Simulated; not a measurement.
# Rh (Fm-3m): ballistic conductance, part 2 of 2

Wanted: the ballistic conductance of Rh (Fm-3m) along low-index directions, as a figure of merit for narrow wires.

unnamed code; plane-wave DFT, PBE, norm-conserving files; ballistic transport by layer matching (Landauer), zero bias.

So far, lead conductance per cell (G₀): step 3 (current along the normal of (100)) 2.19.

## Step 4: Current along the normal of (110)

The cell is set up so that its first two vectors span the (110) plane. A perfect crystal passes every channel, so the count of right-moving states at the Fermi level is the result.

System of this step: Rh. Symmetry: Fm-3m, No. 225, cubic system. The conventional cell has a = 3.796 Å, b = 3.796 Å, c = 3.796 Å, α = 90.00°, β = 90.00°, γ = 90.00°. Nearest to Rh lie 12 Rh at 2.68 Å. built on the (1 1 0) plane.

input.yaml reads:

```yaml
crystal:
  lattice:
    - [2.6839652093, 0.0, 0.0]
    - [0.0, 3.7957, 0.0]
    - [0.0, 0.0, 5.3679304187]
  atoms:
    - { symbol: Rh, position: [0.0, 0.0, 0.0] }
    - { symbol: Rh, position: [0.5, 0.5, 0.25] }
    - { symbol: Rh, position: [0.0, 0.0, 0.5] }
    - { symbol: Rh, position: [0.5, 0.5, 0.75] }
hamiltonian:
  xc: pbe
  pseudopotentials: { kind: nc }
scf:
  occupations: { method: methfessel_paxton, width: 0.1 }
kpoints:
  mp_grid: { grid: [15, 11, 8] }
output:
  transmission:
    leads: [[0, 0]]
    kmesh: [30, 22]
    e_range: [-0.27, 0.27]
    de: 0.036
```

Command:

```bash
$ dft run input.yaml --threads 4 --pin off --max-ram 9216MiB --backend cpu --events-out ev --progress --plain --runs-dir out
```

Numbers of over 12 decimals in the logs are rounded to 6 here.

Output:

```text
[...]
Crystal: 4 atoms, lattice volume = 54.686 Å³
Basis set: ecut = 1197.300995 eV, 5149 PW (Γ)
Bands: 41, of which v1, the nominal top of the filled ones, is band 34 counted from 1 (33 counted from 0)
Symmetry: 32 space group operations
[...]
k-points: 240 of 1320
[...]
SCF iter   1: F=—  HF=-12764.351060 eV  |F-HF|=—  |Δ(HF+E_count)|=         —  Δρ=1.15e-1  dr2=6.16e0  ethr=3.10e-3  ⟨swp⟩=8.4  Hψ=42866  notcnv=0  defer=3
[...]
SCF iter   7: F=-12762.511150 eV  HF=-12762.511150 eV  |F-HF|=1.94e-8  |Δ(HF+E_count)|=   1.83e-8  S|Δr|=    0.00e0  Δρ=1.85e-5  dr2=8.32e-8  ethr=1.47e-10  ⟨swp⟩=12.8  Hψ=45287  notcnv=0
SCF 1 converged in 7 iterations: F = -12762.511150 eV  dr2 = 8.32e-8
transmission: 320 of 3072 steps passed
transmission: 624 of 3072 steps passed
[...]
transmission: 3072 of 3072 steps passed
SCF converged after 7 iterations
[...]
Free energy (F): -12762.511150 eV
[...]
Internal energy: -12762.510315 eV  (E = F + TS)
E sigma→0 (E₀):  -12762.510941 eV
Entropy (-TS):   -0.000835 eV (-0.209 meV/atom)
Fermi energy:    22.847227 eV
[...]
--- Band table (eV; the first three rows and the last of 240) ---
  k-point 0: bands = [... 30 lower, 21.7315, 21.7315, 21.8415, 21.8418, 23.3905, 23.8373, 23.8424, 25.9326, ... 3 higher]
  k-point 1: bands = [... 30 lower, 21.3302, 21.7916, 21.8437, 22.1372, 23.2843, 23.3396, 23.7967, 24.7484, ... 3 higher]
  k-point 2: bands = [... 30 lower, 21.3574, 21.6526, 21.8676, 22.4434, 22.5307, 22.9944, 23.6762, 23.7076, ... 3 higher]
  k-point 239: bands = [... 30 lower, 20.8686, 20.8686, 23.1872, 23.1872, 23.1953, 23.1953, 27.9034, 27.9034, ... 3 higher]
--- Transmission ---
  basis      : 259 plane waves across, 16 finite elements along
  points     : 192, standing for a mesh of 30 x 22
[...]
crystal 0  : Rh4, at the sites [0, 0], period 5.3679 Å: whole cells are its period
[...]
filled         : 6.8 meV over the level at which it is neutral
    channels       : 3.051515e0 a spin
[...]
slowest decay  : 0.0273 /Å at (0.4000, 0.4091)
```

Elapsed: 34 min, on 4 threads of Arm Neoverse V2, shared host; peak memory 1.4 GiB; 1.9 h of CPU time.

This step gave:

* free energy: -12762.5112 eV
* energy at zero smearing: -12762.5109 eV
* cell area: 10.19 Å²
* ballistic conductance of the lead: 2.32e15 S/m²
* estimated errors of the lead's conductance: 0, 3.3, 0.2 % (band edges, k-mesh, distance from neutral)
* lead conductance per cell: 3.044 G₀

Per spin. Table of open channels, zone mean, lead by energy, zero at the Fermi level:

```tsv
energy (eV)	open channels, zone mean, lead
-0.270	2.91
-0.234	2.95
-0.198	2.98
-0.162	3.01
-0.126	3.00
-0.090	2.96
-0.054	2.96
-0.018	3.03
0.018	3.05
0.054	3.10
0.090	3.16
0.126	3.19
0.162	3.18
0.198	3.23
0.234	3.27
0.270	3.3
```

Open channels over k1 and k2. At -0.0180 eV from the Fermi level (the log's summary may quote the solved energy on the other side of it).

Values, 12 rows by 16 columns, each cell a mean:
```
0.84 0.76 3.61 3.76 3.71 4.00 3.68 3.79 4.58 3.54 3.93 3.85 3.76 3.85 2.22 0.55
0.00 0.15 3.32 3.95 4.00 4.00 3.99 3.28 2.92 3.87 4.00 4.00 3.98 3.92 1.65 0.00
0.80 0.91 2.52 2.36 3.16 3.45 3.71 2.72 2.64 3.32 3.53 3.45 2.65 2.45 1.79 0.96
3.45 2.98 1.79 1.85 2.00 2.00 3.07 3.75 4.00 3.64 2.24 2.00 2.00 1.60 2.38 3.33
5.27 4.84 3.50 1.85 2.00 2.01 2.70 4.00 4.00 3.60 2.18 2.00 2.00 1.98 4.47 5.27
6.00 6.00 4.85 2.98 2.00 2.13 3.07 4.00 4.00 3.60 2.67 2.00 2.22 3.84 5.64 6.00
6.00 5.64 4.18 2.13 2.00 2.07 2.88 4.00 4.00 3.60 2.42 2.00 2.00 2.73 5.08 6.00
4.18 3.96 2.18 1.80 2.00 2.00 2.84 3.83 4.00 3.55 2.18 2.00 2.00 1.54 3.24 4.18
1.95 1.51 2.19 1.96 2.40 2.55 3.37 3.37 3.45 3.58 2.74 2.55 2.15 1.99 1.88 1.84
0.13 0.49 2.96 3.45 3.85 4.00 3.96 2.78 2.47 3.59 4.00 4.00 3.60 3.42 1.73 0.27
0.14 0.13 3.49 3.71 3.95 4.00 3.92 3.55 3.73 3.65 3.99 3.98 3.87 3.82 1.70 0.09
1.79 1.58 3.88 4.00 3.76 3.42 3.76 4.58 5.58 3.89 3.58 3.66 3.88 4.00 3.28 1.04
```
Columns: k1 (b1) from -0.5 to 0.467; rows upwards: k2 (b2) from -0.5 to 0.455.

K parallel (0, 0); listed up to 1.5 Å⁻¹. The Im kz of the slowest decaying states by energy, zero at the Fermi level:

```tsv
energy (eV)	decay 1 (Å⁻¹)	decay 2 (Å⁻¹)	decay 3 (Å⁻¹)	decay 4 (Å⁻¹)
-0.270	0.492	0.582	0.738	1.10
-0.234	0.501	0.584	0.741	1.10
-0.198	0.510	0.585	0.743	1.11
-0.162	0.519	0.586	0.745	1.11
-0.126	0.527	0.588	0.747	1.12
-0.090	0.535	0.589	0.749	1.12
-0.054	0.543	0.591	0.751	1.12
-0.018	0.551	0.592	0.754	1.13
0.018	0.558	0.593	0.756	1.13
0.054	0.566	0.595	0.758	1.13
0.090	0.573	0.596	0.759	1.14
0.126	0.579	0.597	0.761	1.14
0.162	0.586	0.598	0.763	1.14
0.198	0.592	0.600	0.765	1.15
0.234	0.599	0.601	0.767	1.15
0.270	0.602	0.605	0.769	1.15
```

The ballistic conductance of the lead is 2.3e15 S/m², 1.9 % under the 2.4e15 S/m² of the last finished run, within the error estimates, leads' steps apart, of 3.6 and 3.3 %.

## Step 5: Current along the normal of (111)

The cell is set up so that its first two vectors span the (111) plane. A perfect crystal passes every channel, so the count of right-moving states at the Fermi level is the result.

System of this step: Rh. The structure is cubic, space group Fm-3m (No. 225). The conventional cell has a = 3.796 Å, b = 3.796 Å, c = 3.796 Å, α = 90.00°, β = 90.00°, γ = 90.00°. Nearest to Rh lie 12 Rh at 2.68 Å. built on the (1 1 1) plane.

input.yaml reads:

```yaml
crystal:
  lattice:
    - [2.6839652093, 0.0, 0.0]
    - [-1.3419826047, 2.3243820542, 0.0]
    - [0.0, 0.0, 6.5743452503]
  atoms:
    - { symbol: Rh, position: [0.0, 0.0, 0.0] }
    - { symbol: Rh, position: [0.3333333333, 0.6666666667, 0.3333333333] }
    - { symbol: Rh, position: [0.6666666667, 0.3333333333, 0.6666666667] }
hamiltonian:
  xc: pbe
  pseudopotentials: { kind: nc }
scf:
  occupations: { method: methfessel_paxton, width: 0.1 }
kpoints:
  mp_grid: { grid: [17, 17, 6] }
output:
  transmission:
    leads: [[0, 0]]
    kmesh: [36, 36]
    e_range: [-0.27, 0.27]
    de: 0.036
```

Output:

```text
[...]
Crystal: 3 atoms, lattice volume = 41.014 Å³
Basis set: ecut = 1197.300995 eV, 3811 PW (Γ)
Bands: 31, of which v1, the nominal top of the filled ones, is band 26 counted from 1 (25 counted from 0)
Symmetry: 36 space group operations
[...]
k-points: 180 of 1734
[...]
SCF iter   1: F=—  HF=-9573.269061 eV  |F-HF|=—  |Δ(HF+E_count)|=         —  Δρ=1.15e-1  dr2=4.62e0  ethr=3.10e-3  ⟨swp⟩=8.2  Hψ=26408  notcnv=0
[...]
SCF iter   7: F=-9571.890703 eV  HF=-9571.890703 eV  |F-HF|=4.38e-9  |Δ(HF+E_count)|=   3.09e-9  S|Δr|=    0.00e0  Δρ=1.47e-5  dr2=4.21e-8  ethr=1.96e-10  ⟨swp⟩=10.3  Hψ=23364  notcnv=0
SCF 1 converged in 7 iterations: F = -9571.890703 eV  dr2 = 4.21e-8
transmission: 234 of 2286 steps passed
transmission: 468 of 2286 steps passed
[...]
transmission: 2286 of 2286 steps passed
SCF converged after 7 iterations
[...]
Free energy (F): -9571.890703 eV
[...]
Internal energy: -9571.891488 eV  (E = F + TS)
E sigma→0 (E₀):  -9571.890900 eV
Entropy (-TS):   0.000785 eV (0.262 meV/atom)
Fermi energy:    22.853562 eV
[...]
--- Band table (eV; the first three rows and the last of 180) ---
  k-point 0: bands = [... 22 lower, 20.8419, 20.8419, 21.8439, 21.8439, 22.6065, 22.6065, 22.6065, 22.6065, ... 1 higher]
  k-point 1: bands = [... 22 lower, 20.0513, 21.8159, 21.8159, 22.0204, 22.1859, 22.1859, 23.0164, 23.0164, ... 1 higher]
  k-point 2: bands = [... 22 lower, 20.1164, 21.7557, 21.7557, 21.8691, 21.8691, 23.0923, 23.3133, 23.3133, ... 1 higher]
  k-point 179: bands = [... 22 lower, 21.5366, 21.5366, 23.2238, 23.3370, 23.3370, 29.1986, 29.9826, 29.9826, ... 1 higher]
--- Transmission ---
  basis      : 163 plane waves across, 18 finite elements along
  points     : 127, standing for a mesh of 36 x 36
[...]
crystal 0  : Rh3, at the sites [0, 0], period 6.5743 Å: whole cells are its period
[...]
filled         : 13.3 meV over the level at which it is neutral
    channels       : 1.754630e0 a spin
[...]
slowest decay  : 0.1293 /Å at (0.4167, 0.1667)
```

Elapsed: 7.3 min, on 4 threads; peak memory 0.79 GiB.

This step gave:

```yaml
free_energy: -9571.8907 eV
energy_at_zero_smearing: -9571.8909 eV
cell_area: 6.239 Å²
ballistic_conductance_of_the_lead: 2.20e15 S/m²
estimated_errors_of_the_lead_s_conductance: 0, 2.5, 0.2 % (band edges, k-mesh, distance from neutral)
lead_conductance_per_cell: 1.767 G₀
```

Per spin. Open channels, zone mean, lead against energy, zero at the Fermi level:

```tsv
energy (eV)	open channels, zone mean, lead
-0.270	1.70
-0.234	1.70
-0.198	1.71
-0.162	1.72
-0.126	1.74
-0.090	1.79
-0.054	1.74
-0.018	1.76
0.018	1.75
0.054	1.78
0.090	1.87
0.126	1.89
0.162	1.89
0.198	1.91
0.234	1.93
0.270	1.91
```

Open channels over k1 and k2. At -0.0180 eV from the Fermi level (the log's summary may quote the solved energy on the other side of it).

Ten even steps from '_' (0.39) to '@' (3.00), each cell a mean:
```
%%@@@@**--**--::::::::::::::**--**%%@@@@****::==::::::::::::::::==::==**
****##********++::::::::::::********####**++::::__::::::::::::::::__::--
====****%%@@####%%%%******%%%%@@####%%%%**==**==::::==::==========::::==
::::==**@@************======************%%##**::::::::::::==%%**::::::::
::::::--##%%******************************@@**::::::::::::::--++::::::::
::::::::==@@********************************%%%%::::::::::::::::==::::::
::::::::::@@::********************************==##==::::::::::::::..::::
::::::::==@@::**********************************==++##++::::::::==..::==
**==****##@@******************************************%%####****========
##******@@************************####**********************%%##++**####
@@@@%%**##%%**********************@@@@%%**********************@@****@@@@
%%%%%%****%%##**********************%%%%************************@@****%%
**++++++--**##%%%%********************************************@@@@****--
====::::**========##%%==************************************==@@**======
::::::__::::::::::::::##++==********************************::@@::::::::
::::::::==::::::::::::::==##********************************++@@::::::::
::::::::::==::::::::::::::==%%%%******************************@@**::::::
::::::::::****--::::::::::::**%%##************++++++************@@++--::
::::::::::++##++==::::::::::**++##%%%%****%%%%######%%%%%%****%%@@****==
**==::__==::::::::::==::__======******%%%%%%**==::::::====%%%%%%******==
##++--..--::::::::::::::..--::****@@@@##**++**::::::::::::::++**++**@@@@
@@%%**==**::::::::::::::::--==****@@@@@@**==**::::::::::::::::--==**##@@
```
Columns: k1 (b1) from -0.5 to 0.472; rows upwards: k2 (b2) from -0.5 to 0.472.

K parallel (0, 0); listed up to 1.5 Å⁻¹. Table of Im kz of the slowest decaying states by energy, zero at the Fermi level:

```tsv
energy (eV)	decay 1 (Å⁻¹)	decay 2 (Å⁻¹)
-0.270	0.590	0.747
-0.234	0.599	0.749
-0.198	0.609	0.752
-0.162	0.618	0.754
-0.126	0.627	0.756
-0.090	0.635	0.758
-0.054	0.643	0.760
-0.018	0.651	0.762
0.018	0.659	0.765
0.054	0.666	0.767
0.090	0.674	0.769
0.126	0.681	0.771
0.162	0.688	0.772
0.198	0.694	0.774
0.234	0.701	0.776
0.270	0.707	0.778
```

The ballistic conductance of the lead is 2.2e15 S/m², 5.2 % under the 2.3e15 S/m² of the last finished run, no more than the error estimates, leads' steps apart, of 3.3 and 2.5 % together.

## Step 6: Sums over the Fermi surface

This step: plane-wave DFT, PBE, norm-conserving files; ballistic transport by layer matching (Landauer), zero bias; Drude sums at 300 K from the states by energy.

Numbers from this step:

- neutral level: -0.01334 eV from the run's Fermi level
- DOS at the Fermi level: 1.272 states/eV a cell
- DOS at the Fermi level per atom: 1.272 states/eV an atom
- plasma energies: 10.12, 10.12, 10.12 eV
- r.m.s. Fermi speed: 649112 m/s
- resistivity × relaxation time, principal values: 4.78e-22, 4.78e-22, 4.78e-22 Ω m s
- resistivity × relaxation time: 4.78e-22 Ω m s

Conductivity over relaxation time, 300 K, Cartesian axes of the cell (S/(m s)):

```
2092870000000000065536                      0                      0
                     0 2092870000000000065536                      0
                     0                      0 2092870000000000065536
```

The density of states, thermal kernel of 300 K by energy, zero at the neutral level; read off at these points:

```tsv
energy (eV)	density of states, thermal kernel of 300 K (states/eV a cell)
-1.50	1.48
-1.40	1.50
-1.35	1.52
-1.25	1.64
-1.20	1.67
-1.10	1.39
-1.00	1.37
-0.95	1.37
-0.85	1.30
-0.75	1.24
-0.70	1.22
-0.60	1.19
-0.55	1.18
-0.45	1.17
-0.35	1.17
-0.30	1.17
-0.20	1.19
-0.10	1.22
-0.05	1.24
0.00	1.27
0.05	1.31
0.10	1.35
0.20	1.48
0.30	1.71
0.35	1.92
0.45	2.20
0.50	2.20
0.55	2.13
0.60	1.91
0.70	1.41
0.75	1.21
0.85	0.914
0.95	0.722
1.00	0.499
1.10	0.235
1.20	0.225
1.25	0.225
1.35	0.226
1.40	0.226
1.50	0.227
```

Table of squared plasma energy, xx = yy = zz by chemical potential, zero at the neutral level:

chemical potential (eV), squared plasma energy, xx = yy = zz (eV²) and a bar from the least value:
```
    -1.50        106 ##############################
    -1.40        107 ##############################
    -1.30        106 ##############################
    -1.20        105 #############################
    -1.10        104 ############################
    -1.00        103 ############################
    -0.90        103 ###########################
    -0.80        102 ###########################
    -0.65        102 ###########################
    -0.55        102 ###########################
    -0.45        102 ###########################
    -0.35        102 ###########################
    -0.25        102 ###########################
    -0.15        102 ###########################
    -0.05        102 ###########################
     0.00        102 ###########################
     0.05        102 ###########################
     0.15        102 ###########################
     0.25         99 #########################
     0.35         94 ######################
     0.45         87 #################
     0.55         78 ###########
     0.65         70 ######
     0.80         64 ##
     0.90         62 #
     1.00         61 
     1.10         63 #
     1.20         65 ###
     1.30         68 ####
     1.40         70 ######
     1.50         73 ########
```

The last column is rho x lambda for a spherical Fermi surface alone. Sharvin, by row:

```tsv
run	G per area (S/m²)	0.75 / (G per area) (Ω m²)
hkl100	2.36e15	3.18e-16
hkl110	2.32e15	3.24e-16
hkl111	2.20e15	3.42e-16
```

## Step 7: Current along the normal of (111), with changed settings

A repeat with a deliberate mistake in the input, to see how the program answers it.

This step: plane-wave DFT, PBE, norm-conserving files; ballistic transport by layer matching (Landauer), zero bias; changed: output.transmission.temperature = 0, scf.max_iter = 75.

Changes to input.yaml since step 5:

```diff
@@ -14,2 +14,3 @@
   occupations: { method: methfessel_paxton, width: 0.1 }
+  max_iter: 75
 kpoints:
@@ -22 +23,2 @@
     de: 0.036
+    temperature: 0
```

Output:

```text
Error: invalid value for `output.transmission.temperature`: must be finite and ≥ 1.2; got 0 K
```

Run time: 0.03 s. Hardware: 4 threads; peak memory 0.048 GiB.

The input was rejected at the start.

The program's message: “Error: invalid value for `output.transmission.temperature`: must be finite and ≥ 1.2; got 0 K”

The change that led to it: output.transmission.temperature = 0.

## Step 8: What came out

```
Sharvin conductance along the normal of (100) : 2.4e15 S/m²
Sharvin conductance along the normal of (110) : 2.3e15 S/m²
Sharvin conductance along the normal of (111) : 2.2e15 S/m²
DOS at the Fermi level per atom               : 1.27 states/eV an atom
r.m.s. Fermi speed                            : 6.5e5 m/s
resistivity × relaxation time                 : 4.8e-22 Ω m s
```

Rh (Fm-3m) conducts ballistically at 2.2 to 2.4×10¹⁵ S/m², above copper's free-electron value, G0 k_F²/4π = 1.14×10¹⁵ S/m² for k_F = 1.36 Å⁻¹. The mean over these directions is 2.3×10¹⁵ S/m²; for a spherical Fermi surface 3/(4 G/A) would give ρλ = 3.3×10⁻¹⁶ Ω m², and narrow wires want a small ρλ. The best direction conducts 7.5 % more than the worst, well beyond the error estimate of up to 3.6 % for each. This Fermi surface has several sheets, so the spherical formula is a guide alone. With the measured resistivity, 4.3 µΩ cm at 273 K (CRC Handbook of Chemistry and Physics, 84th ed., 2003, Electrical Resistivity of Pure Metals), ρτ gives a relaxation time of 11 fs and a mean free path near 7.2 nm. A ballistic conductance counts channels; it says nothing of how often electrons scatter.

[Logs are printed without paths, hosts, clocks, repeated set-up lines and the standing remarks that a program may print on its own settings, such as how far it seeks lower states.]

[Hosts, paths, dates, database ids (printed as entryN), source tags and the programs' standing remarks are cut or masked in the printed files.]
